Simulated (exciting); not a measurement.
# Core excitons at the F K edge of CaF2 (Fluorite), part 2 of 3

How far do the exchange and direct terms reshape the F K edge of CaF2 (Fluorite)? The measurement to meet: F K-edge XANES, fluorescence yield on CaF2 powder, reported in Investigation of per- and polyfluoroalkyl substances (PFAS) in soils and sewage sludges by fluorine K-edge XANES spectroscopy and combustion ion chromatography (pmc:8989862, 2021), with white line at 688 eV, first feature above at 691.3 eV and second feature above at 694.7 eV.

exciting sodium; X-ray absorption, core-level Bethe-Salpeter equation, exchange and statically screened direct term, Tamm-Dancoff, all-electron LAPW+lo PBE.

So far. Step 3 (A richer basis for the empty states): Against the first ground state the total energy moves by -13 meV an atom and the gap by -0.02 eV.

## Step 4: Screening, kernels and BSE for F atom 2

The absorber has 4 Ca at 2.37 Å (tetrahedral, site symmetry -43m).

The input, input.xml:

```
<input>
  <title>CaF2</title>
  <structure speciespath="." autormt="false" epslat="1.0e-5">
    <crystal>
      <basevect>0.0000000000 5.1608420454 5.1608420454</basevect>
      <basevect>5.1608420454 0.0000000000 5.1608420454</basevect>
      <basevect>5.1608420454 5.1608420454 0.0000000000</basevect>
    </crystal>
    <species speciesfile="Ca.xml" rmt="2.464">
      <atom coord="0.0000000000 0.0000000000 0.0000000000"/>
    </species>
    <species speciesfile="F.xml" rmt="1.871">
      <atom coord="0.7500000000 0.7500000000 0.7500000000"/>
      <atom coord="0.2500000000 0.2500000000 0.2500000000"/>
    </species>
  </structure>
  <groundstate do="skip" xctype="GGA_PBE" ngridk="4 4 4" rgkmax="7" gmaxvr="14" nempty="8" swidth="0.001" maxscl="100" epsengy="1e-5"/>
  <xs xstype="BSE" ngridk="5 5 5" ngridq="5 5 5" vkloff="0.097 0.273 0.493" rgkmax="7" nempty="26" gqmax="3" lmaxapwwf="5" lmaxemat="2" broad="0.01654" tevout="true">
    <energywindow intv="23.753 25.370" points="439"/>
    <screening screentype="full" nempty="43"/>
    <BSE xas="true" xasspecies="2" xasatom="1" xasedge="K" bsetype="singlet" nstlxas="1 22"/>
    <qpointset>
      <qpoint>0 0 0</qpoint>
    </qpointset>
    <plan>
      <doonly task="xsgeneigvec"/>
      <doonly task="writepmatxs"/>
      <doonly task="scrgeneigvec"/>
      <doonly task="scrwritepmat"/>
      <doonly task="screen"/>
      <doonly task="scrcoulint"/>
      <doonly task="exccoulint"/>
    </plan>
  </xs>
</input>
```

The input, input.xml for the last start (plan only):

```
  <plan>
    <doonly task="bse"/>
  </plan>
```

Started as:

```
OMP_NUM_THREADS=1 mpirun -n 4 exciting
OMP_NUM_THREADS=4 exciting
```

Numbers of over 12 decimals in the logs are rounded to 6 here.

Log:

```text
| EXCITING SODIUM started for task xsgeneigvec ( 301)                          =
One-shot GS runs for BSE calculations
One-shot GS runs for k+qmt/2 grids
Info(xsgeneigvec): Generating eigenvectors for Q-point      1
Info(xsgeneigvec): Generation of eigenvectors finished
| EXCITING SODIUM started for task writepmatxs ( 320)                          =
Info(writepmatxs): Momentum matrix elements finished
| EXCITING SODIUM started for task scrgeneigvec ( 401)                         =
One-shot GS runs for BSE calculations
One-shot GS runs for k+qmt/2 grids
Info(xsgeneigvec): Generating eigenvectors for Q-point      1
Using screening GS parameters.
Info(xsgeneigvec): Generation of eigenvectors finished
| EXCITING SODIUM started for task scrwritepmat ( 420)                         =
Info(writepmatxs): Momentum matrix elements finished
Info(scrwritepmat): Momentum matrix elements for screening finished
| EXCITING SODIUM started for task screen ( 430)                               =
Info(screenlauncher): Calculating screening for unshifted q-grid.
Info(screenlauncher): Number of q points:      10
Info(screenlauncher): lowest (partially)  unoccupied state:     13
Info(screenlauncher): highest (partially) occupied state  :     12
Info(screenlauncher): number of occupied states considered:   12
Info(screenlauncher): number of unoccupied states considered:   44
Info(screenlauncher): Starting loop over q-points
Info(screenlauncher): Screening for unshifted q-grid finished
Info(screenlauncher): Screening finished
| EXCITING SODIUM started for task scrcoulint ( 440)                           =
Info(scrcoulintlauncher): Setting up screened Coulomb interaction matrix W.
Info(scrcoulintlauncher): Using momentum transfer vectors from list :   1 to  1
Info(scrcoulintlauncher): Calculating screened Coulomb interaction matrix W
Info(scrcoulintlauncher): Momentum transfer list index: iqmt=  1
Info(scrcoulintlauncher): Momentum transfer: vqmtl=   0.000   0.000   0.000
Info(scrcoulintlauncher): Calculating RR block of W
Info(scrcoulint): Inspecting occupations...
Info(setranges_modxs): Number of non-reduced k-points:      125
Info(setranges_modxs): Number of states considered:       39
Info(setranges_modxs): Number of (partially) occupied states:        2
Info(setranges_modxs): Highest (partially) occupied states:       12
Info(setranges_modxs): Number of (partially) unoccupied states:       27
Info(setranges_modxs): Lowest (partially) unoccupied states:       13
Info(scrcoulint): Selecting transitions...
Info(select_transitions): Inspecting transitions in the  band interval:
  lowest occupied state:   1
  highest occupied state:   2
  lowest unoccupied state:  13
  highest unoccupied state:  34
  Opening gap with a scissor of:      0.000/H      0.000/eV
Info(select_transitions): Number of participating transitions:    5500
Info(scrcoulint): Size of file SCCLI will be about     0.227183 GB
Info(scrcoulint): Using q-grid
Info(scrcoulint): Number of reduced q-points:     10
Info(scrcoulint): Number of non-reduced q-points:    125
Info(scrcoulint): Calculating W(G1,G2,qr) fourier coefficients
Info(scrcoulint): Calculating W matrix elements
Info(scrcoulintlauncher): Screened coulomb interaction finished for iqmt=   1
| EXCITING SODIUM started for task exccoulint ( 441)                           =
Info(exccoulintlauncher): Setting up exchange interaction matrix V.
Info(exccoulintlauncher): Using momentum transfer vectors from list :   1 to  1
Info(exccoulintlauncher):Calculating exchange interaction matrix V
Info(exccoulintlauncher): Momentum transfer list index: iqmt=  1
Info(exccoulintlauncher): Momentum transfer: vqmtl=   0.000   0.000   0.000
Info(exccoulintlauncher): Calculating RR block of V
Info(exccoulint): Inspecting occupations...
Info(setranges_modxs): Number of non-reduced k-points:      125
Info(setranges_modxs): Number of states considered:       39
Info(setranges_modxs): Number of (partially) occupied states:        2
Info(setranges_modxs): Highest (partially) occupied states:       12
Info(setranges_modxs): Number of (partially) unoccupied states:       27
Info(setranges_modxs): Lowest (partially) unoccupied states:       13
Info(exccoulint): Selecting transitions...
Info(select_transitions): Inspecting transitions in the  band interval:
  lowest occupied state:   1
  highest occupied state:   2
  lowest unoccupied state:  13
  highest unoccupied state:  34
  Opening gap with a scissor of:      0.000/H      0.000/eV
Info(select_transitions): Number of participating transitions:    5500
Info(exccoulint): Size of file EXCLI will be about     0.227183 GB
Info(exccoulint): Generating plane wave matrix elements for momentum transfer iqmt=   1
  Timing (in seconds)	   :     340.306
Info(exccoulint): Generating V matrix elements
Info(exccoulint): Zeroing Coulomb potential at G+qmt index:  1
Info(exccoulintlauncher): Exchange interaction finished for iqmt=   1
| EXCITING SODIUM started for task bse ( 445)                                  =
Info(bselauncher): Init time:    0.457514
Info(bselauncher): Setting up and diagonalizing BSE Hamiltonian.
Info(bselauncher): Using momentum transfer vectors from list :   1 to  1
Info(bselauncher): Distributing qmt-points over   1 processes.
Info(bselauncher): BSE type: singlet
Info(bselauncher): Momentum transfer list index: iqmt=  1
Info(bselauncher): Momentum transfer: vqmtl=   0.000   0.000   0.000
Info(bse): Inspecting occupations...
Info(setranges_modxs): Number of non-reduced k-points:      125
Info(setranges_modxs): Number of states considered:       39
Info(setranges_modxs): Number of (partially) occupied states:        2
Info(setranges_modxs): Highest (partially) occupied states:       12
Info(setranges_modxs): Number of (partially) unoccupied states:       27
Info(setranges_modxs): Lowest (partially) unoccupied states:       13
Info(select_transitions): Inspecting transitions in the  band interval:
  lowest occupied state:   1
  highest occupied state:   2
  lowest unoccupied state:  13
  highest unoccupied state:  34
  Opening gap with a scissor of:      0.000/H      0.000/eV
Info(select_transitions): Number of participating transitions:    5500
Info(bse): Selecting transitions...
Info(bse):bsegap (eV):   658.558262
Info(bse): Assembling BSE matrix
  RR/RA blocks of global BSE-Hamiltonian:
  Size of the Hamiltonian:    5500
  Number of k-points:     125
  Distributing matrix to   1 processes
  Local matrix shape   5500 x  5500
Info(bse): max local RAM needed for BSE matrices ~     0.450760 GB
Info(setup_bse_block): Setting up RR part of hamiltonian
Info(setup_bse_block): Singlet spin state
Info(bse): Diagonalizing RR Hamiltonian (TDA)
Info(bse): Invoking Lapack routine ZHEEVR
      5500 eigen solutions found in the interval:
         i1=       1 i2=    5500
Info(bse): Writing excition energies and oscillator strengths to text file.
Info(makespectrum_dist): Making spectrum using formula for coupling with time reversed AR basis.
Info(makespectrum_dist): Using formalism for vanishing momentum transfer.
Info(writederived): Writing quantities derived from the macroscopic dielectric function.
Info(bselauncher): Spectrum finished for iqmt=  1
Info(bselauncher): All done for BSE type singlet
```

It took 15 min on 4 MPI ranks of Arm Neoverse V1, shared host.

Wall time by task: xsgeneigvec 4.9 s, writepmatxs 7.1 s, scrgeneigvec 4.3 s, scrwritepmat 2.5 s, screen 77 s, scrcoulint 6.1 min, exccoulint 5.7 min, bse 82 s.

The F K spectrum of F atom 2 (energy from the Kohn–Sham onset, core level to the lowest empty state found on the meshes used, 658.36 eV; the ground-state mesh sets it, and the shifted mesh has its lowest transition 0.20 eV above it; Im ε scaled to the maximum of the singlet run; cut below the end of the band set):

| E (eV) | Im ε |
| --- | --- |
| -5.5 | 0.02 |
| -5.0 | 0.03 |
| -4.5 | 0.03 |
| -4.0 | 0.05 |
| -3.5 | 0.07 |
| -3.0 | 0.11 |
| -2.5 | 0.22 |
| -2.0 | 0.56 |
| -1.5 | 0.96 |
| -1.0 | 0.47 |
| -0.5 | 0.42 |
| 0.0 | 0.75 |
| 0.5 | 0.79 |
| 1.0 | 0.40 |
| 1.5 | 0.27 |
| 2.0 | 0.22 |
| 2.5 | 0.21 |
| 3.0 | 0.22 |
| 3.5 | 0.23 |
| 4.0 | 0.27 |
| 4.5 | 0.36 |
| 5.0 | 0.46 |
| 5.5 | 0.32 |
| 6.0 | 0.27 |
| 6.5 | 0.25 |
| 7.0 | 0.24 |
| 7.5 | 0.27 |
| 8.0 | 0.28 |
| 8.5 | 0.29 |
| 9.0 | 0.22 |
| 9.5 | 0.17 |
| 10.0 | 0.17 |
| 10.5 | 0.16 |
| 11.0 | 0.16 |
| 11.5 | 0.16 |
| 12.0 | 0.18 |
| 12.5 | 0.21 |
| 13.0 | 0.21 |
| 13.5 | 0.18 |
| 14.0 | 0.17 |
| 14.5 | 0.17 |
| 15.0 | 0.18 |
| 15.5 | 0.18 |
| 16.0 | 0.16 |
| 16.5 | 0.15 |
| 17.0 | 0.14 |
| 17.5 | 0.13 |
| 18.0 | 0.11 |
| 18.5 | 0.10 |
| 19.0 | 0.09 |
| 19.5 | 0.07 |
| 20.0 | 0.06 |
| 20.5 | 0.06 |
| 21.0 | 0.06 |
| 21.5 | 0.06 |
| 22.0 | 0.06 |
| 22.5 | 0.08 |
| 23.0 | 0.09 |
| 23.5 | 0.11 |
| 24.0 | 0.14 |

Maxima (height): -1.6 eV (1.00), 0.2 eV (0.89), 4.9 eV (0.46), 8.3 eV (0.29), 12.8 eV (0.22) and 15.3 eV (0.18).

The Hamiltonian has 5500 rows. The lowest groups of eigenvalues and the brightest ones, on the scale above (the program counts from the shifted mesh's onset, 0.20 eV higher). Core spinors bring spin-forbidden partners, so dark means forbidden by spin or by symmetry, and the shifted mesh splits states that symmetry would keep together:

| energy (eV) | states within 10 meV | relative strength |
| --- | --- | --- |
| -1.775 | 2 | dark |
| -1.611 | 3 | dark |
| -1.591 | 3 | 1.00 |
| -0.740 | 4 | dark |
| -0.629 | 2 | 8.1e-4 |
| -0.585 | 6 | dark |
| 0.184 | 4 | 0.13 |
| 0.196 | 2 | 0.039 |
| 0.259 | 4 | 0.079 |
| 4.823 | 2 | 0.047 |
| 5.055 | 2 | 0.064 |
| 5.072 | 2 | 0.055 |

## Step 5: Independent particles

Edit input.xml of step 4 so:

```diff
@@ -20,3 +20,3 @@
     <screening screentype="full" nempty="43"/>
-    <BSE xas="true" xasspecies="2" xasatom="1" xasedge="K" bsetype="singlet" nstlxas="1 22"/>
+    <BSE xas="true" xasspecies="2" xasatom="1" xasedge="K" bsetype="IP" nstlxas="1 22"/>
     <qpointset>
@@ -25,9 +25,3 @@
     <plan>
-      <doonly task="xsgeneigvec"/>
-      <doonly task="writepmatxs"/>
-      <doonly task="scrgeneigvec"/>
-      <doonly task="scrwritepmat"/>
-      <doonly task="screen"/>
-      <doonly task="scrcoulint"/>
-      <doonly task="exccoulint"/>
+      <doonly task="bse"/>
     </plan>
```

Started as:

```
OMP_NUM_THREADS=4 exciting
```

Log:

```text
| EXCITING SODIUM started for task bse ( 445)                                  =
Info(bselauncher): Init time:    0.458099
Info(bselauncher): Setting up and diagonalizing BSE Hamiltonian.
Info(bselauncher): Using momentum transfer vectors from list :   1 to  1
Info(bselauncher): Distributing qmt-points over   1 processes.
Info(bselauncher): BSE type: IP
Info(bselauncher): Momentum transfer list index: iqmt=  1
Info(bselauncher): Momentum transfer: vqmtl=   0.000   0.000   0.000
Info(bse): Inspecting occupations...
Info(setranges_modxs): Number of non-reduced k-points:      125
[...]
highest unoccupied state:  34
  Opening gap with a scissor of:      0.000/H      0.000/eV
Info(select_transitions): Number of participating transitions:    5500
Info(bse): Selecting transitions...
Info(bse):bsegap (eV):   658.558262
Info(bse): IP requested, nothing much to do
Info(bse): Writing excition energies and oscillator strengths to text file.
Info(makespectrum_dist): Making spectrum using formula for coupling with time reversed AR basis.
Info(makespectrum_dist): Using formalism for vanishing momentum transfer.
Info(writederived): Writing quantities derived from the macroscopic dielectric function.
Info(bselauncher): Spectrum finished for iqmt=  1
Info(bselauncher): All done for BSE type IP
```

The job ended after 1.5 s (4 threads).

Maxima (height): 1.3 eV (0.31), 3.7 eV (0.59), 7.6 eV (0.33), 10.1 eV (0.41) and 18.1 eV (0.33); 1 lower ones aren't listed. The spectrum differs from the singlet run by 82 % r.m.s. Moving the earlier curve by +3.3 eV leaves 44 %. The highest maximum lies at 3.7 eV (0.59), against -1.6 eV (1.00).

## Step 6: Exchange alone

Edit input.xml of step 5 so:

```diff
@@ -20,3 +20,3 @@
     <screening screentype="full" nempty="43"/>
-    <BSE xas="true" xasspecies="2" xasatom="1" xasedge="K" bsetype="IP" nstlxas="1 22"/>
+    <BSE xas="true" xasspecies="2" xasatom="1" xasedge="K" bsetype="RPA" nstlxas="1 22"/>
     <qpointset>
```

Started as:

```
OMP_NUM_THREADS=4 exciting
```

Log:

```text
| EXCITING SODIUM started for task bse ( 445)                                  =
Info(bselauncher): Init time:    0.459289
Info(bselauncher): Setting up and diagonalizing BSE Hamiltonian.
Info(bselauncher): Using momentum transfer vectors from list :   1 to  1
Info(bselauncher): Distributing qmt-points over   1 processes.
Info(bselauncher): BSE type: RPA
Info(bselauncher): Momentum transfer list index: iqmt=  1
Info(bselauncher): Momentum transfer: vqmtl=   0.000   0.000   0.000
Info(bse): Inspecting occupations...
Info(setranges_modxs): Number of non-reduced k-points:      125
[...]
Info(setup_bse_block): Setting up RR part of hamiltonian
Info(setup_bse_block): Using RPA approximation
Info(bse): Diagonalizing RR Hamiltonian (TDA)
Info(bse): Invoking Lapack routine ZHEEVR
      5500 eigen solutions found in the interval:
         i1=       1 i2=    5500
Info(bse): Writing excition energies and oscillator strengths to text file.
Info(makespectrum_dist): Making spectrum using formula for coupling with time reversed AR basis.
Info(makespectrum_dist): Using formalism for vanishing momentum transfer.
Info(writederived): Writing quantities derived from the macroscopic dielectric function.
Info(bselauncher): Spectrum finished for iqmt=  1
Info(bselauncher): All done for BSE type RPA
```

Elapsed: 74 s, on 4 threads.

Maxima (height): 1.3 eV (0.30), 3.7 eV (0.58), 7.6 eV (0.33), 10.1 eV (0.41) and 18.2 eV (0.34); 1 lower ones aren't listed. Against the independent-particle run the r.m.s. difference is 1 %.

## Step 7: Local-field cutoff

Changed against the first singlet run: cutoff of the screened term (bohr⁻¹) from 3 to 4.

Edit input.xml of step 6 so:

```diff
@@ -17,6 +17,6 @@
   <groundstate do="skip" xctype="GGA_PBE" ngridk="4 4 4" rgkmax="7" gmaxvr="14" nempty="8" swidth="0.001" maxscl="100" epsengy="1e-5"/>
-  <xs xstype="BSE" ngridk="5 5 5" ngridq="5 5 5" vkloff="0.097 0.273 0.493" rgkmax="7" nempty="26" gqmax="3" lmaxapwwf="5" lmaxemat="2" broad="0.01654" tevout="true">
+  <xs xstype="BSE" ngridk="5 5 5" ngridq="5 5 5" vkloff="0.097 0.273 0.493" rgkmax="7" nempty="26" gqmax="4" lmaxapwwf="5" lmaxemat="2" broad="0.01654" tevout="true">
     <energywindow intv="23.753 25.370" points="439"/>
     <screening screentype="full" nempty="43"/>
-    <BSE xas="true" xasspecies="2" xasatom="1" xasedge="K" bsetype="RPA" nstlxas="1 22"/>
+    <BSE xas="true" xasspecies="2" xasatom="1" xasedge="K" bsetype="singlet" nstlxas="1 22"/>
     <qpointset>
@@ -25,3 +25,5 @@
     <plan>
-      <doonly task="bse"/>
+      <doonly task="xsgeneigvec"/>
+      <doonly task="screen"/>
+      <doonly task="scrcoulint"/>
     </plan>
```

The input, input.xml for the exchange start (cutoff and plan only):

```
  gqmax="3"
  <plan>
    <doonly task="exccoulint"/>
  </plan>
```

The input, input.xml for the last start (plan only):

```
  <plan>
    <doonly task="bse"/>
  </plan>
```

Started as:

```
OMP_NUM_THREADS=1 mpirun -n 4 exciting
OMP_NUM_THREADS=1 mpirun -n 4 exciting
OMP_NUM_THREADS=4 exciting
```

Log:

```text
| EXCITING SODIUM started for task xsgeneigvec ( 301)                          =
One-shot GS runs for BSE calculations
One-shot GS runs for k+qmt/2 grids
Info(xsgeneigvec): Generating eigenvectors for Q-point      1
Info(xsgeneigvec): Generation of eigenvectors finished
| EXCITING SODIUM started for task screen ( 430)                               =
Info(screenlauncher): Calculating screening for unshifted q-grid.
Info(screenlauncher): Number of q points:      10
Info(screenlauncher): lowest (partially)  unoccupied state:     13
[...]
Info(setup_bse_block): Setting up RR part of hamiltonian
Info(setup_bse_block): Singlet spin state
Info(bse): Diagonalizing RR Hamiltonian (TDA)
Info(bse): Invoking Lapack routine ZHEEVR
      5500 eigen solutions found in the interval:
         i1=       1 i2=    5500
Info(bse): Writing excition energies and oscillator strengths to text file.
Info(makespectrum_dist): Making spectrum using formula for coupling with time reversed AR basis.
Info(makespectrum_dist): Using formalism for vanishing momentum transfer.
Info(writederived): Writing quantities derived from the macroscopic dielectric function.
Info(bselauncher): Spectrum finished for iqmt=  1
Info(bselauncher): All done for BSE type singlet
```

The job ended after 23 min (4 MPI ranks).

The spectrum differs from the singlet run by 7 % r.m.s. The highest maximum lies at -1.6 eV (1.08), against -1.6 eV (1.00). The first bright state moves from -1.59 to -1.63 eV. The kernels miss the short-range part of the Coulomb interaction, its components above their cutoff.

| E (eV) | first run | this run |
| --- | --- | --- |
| -5.0 | 0.03 | 0.03 |
| -4.0 | 0.05 | 0.05 |
| -3.0 | 0.11 | 0.12 |
| -2.0 | 0.56 | 0.66 |
| -1.0 | 0.47 | 0.48 |
| 0.0 | 0.75 | 0.80 |
| 1.0 | 0.40 | 0.38 |
| 2.0 | 0.22 | 0.22 |
| 3.0 | 0.22 | 0.23 |
| 4.0 | 0.27 | 0.28 |
| 5.0 | 0.46 | 0.45 |
| 6.0 | 0.27 | 0.27 |
| 7.0 | 0.24 | 0.23 |
| 8.0 | 0.28 | 0.27 |
| 9.0 | 0.22 | 0.21 |
| 10.0 | 0.17 | 0.16 |
| 11.0 | 0.16 | 0.15 |
| 12.0 | 0.18 | 0.18 |
| 13.0 | 0.21 | 0.21 |
| 14.0 | 0.17 | 0.16 |
| 15.0 | 0.18 | 0.17 |
| 16.0 | 0.16 | 0.15 |
| 17.0 | 0.14 | 0.13 |
| 18.0 | 0.11 | 0.11 |
| 19.0 | 0.09 | 0.08 |
| 20.0 | 0.06 | 0.06 |
| 21.0 | 0.06 | 0.06 |
| 22.0 | 0.06 | 0.06 |
| 23.0 | 0.09 | 0.09 |
| 24.0 | 0.14 | 0.13 |

(Part 2 of 3 ends here.)

[Banner, clock and machine lines of the logs are left out without a mark of their own.]

[Logs are printed without paths, hosts, clocks, repeated set-up lines and the standing remarks that a program may print on its own settings, such as how far it seeks lower states.]

[Hosts, paths, dates, database ids (printed as entryN), source tags and the programs' standing remarks are cut or masked in the printed files.]
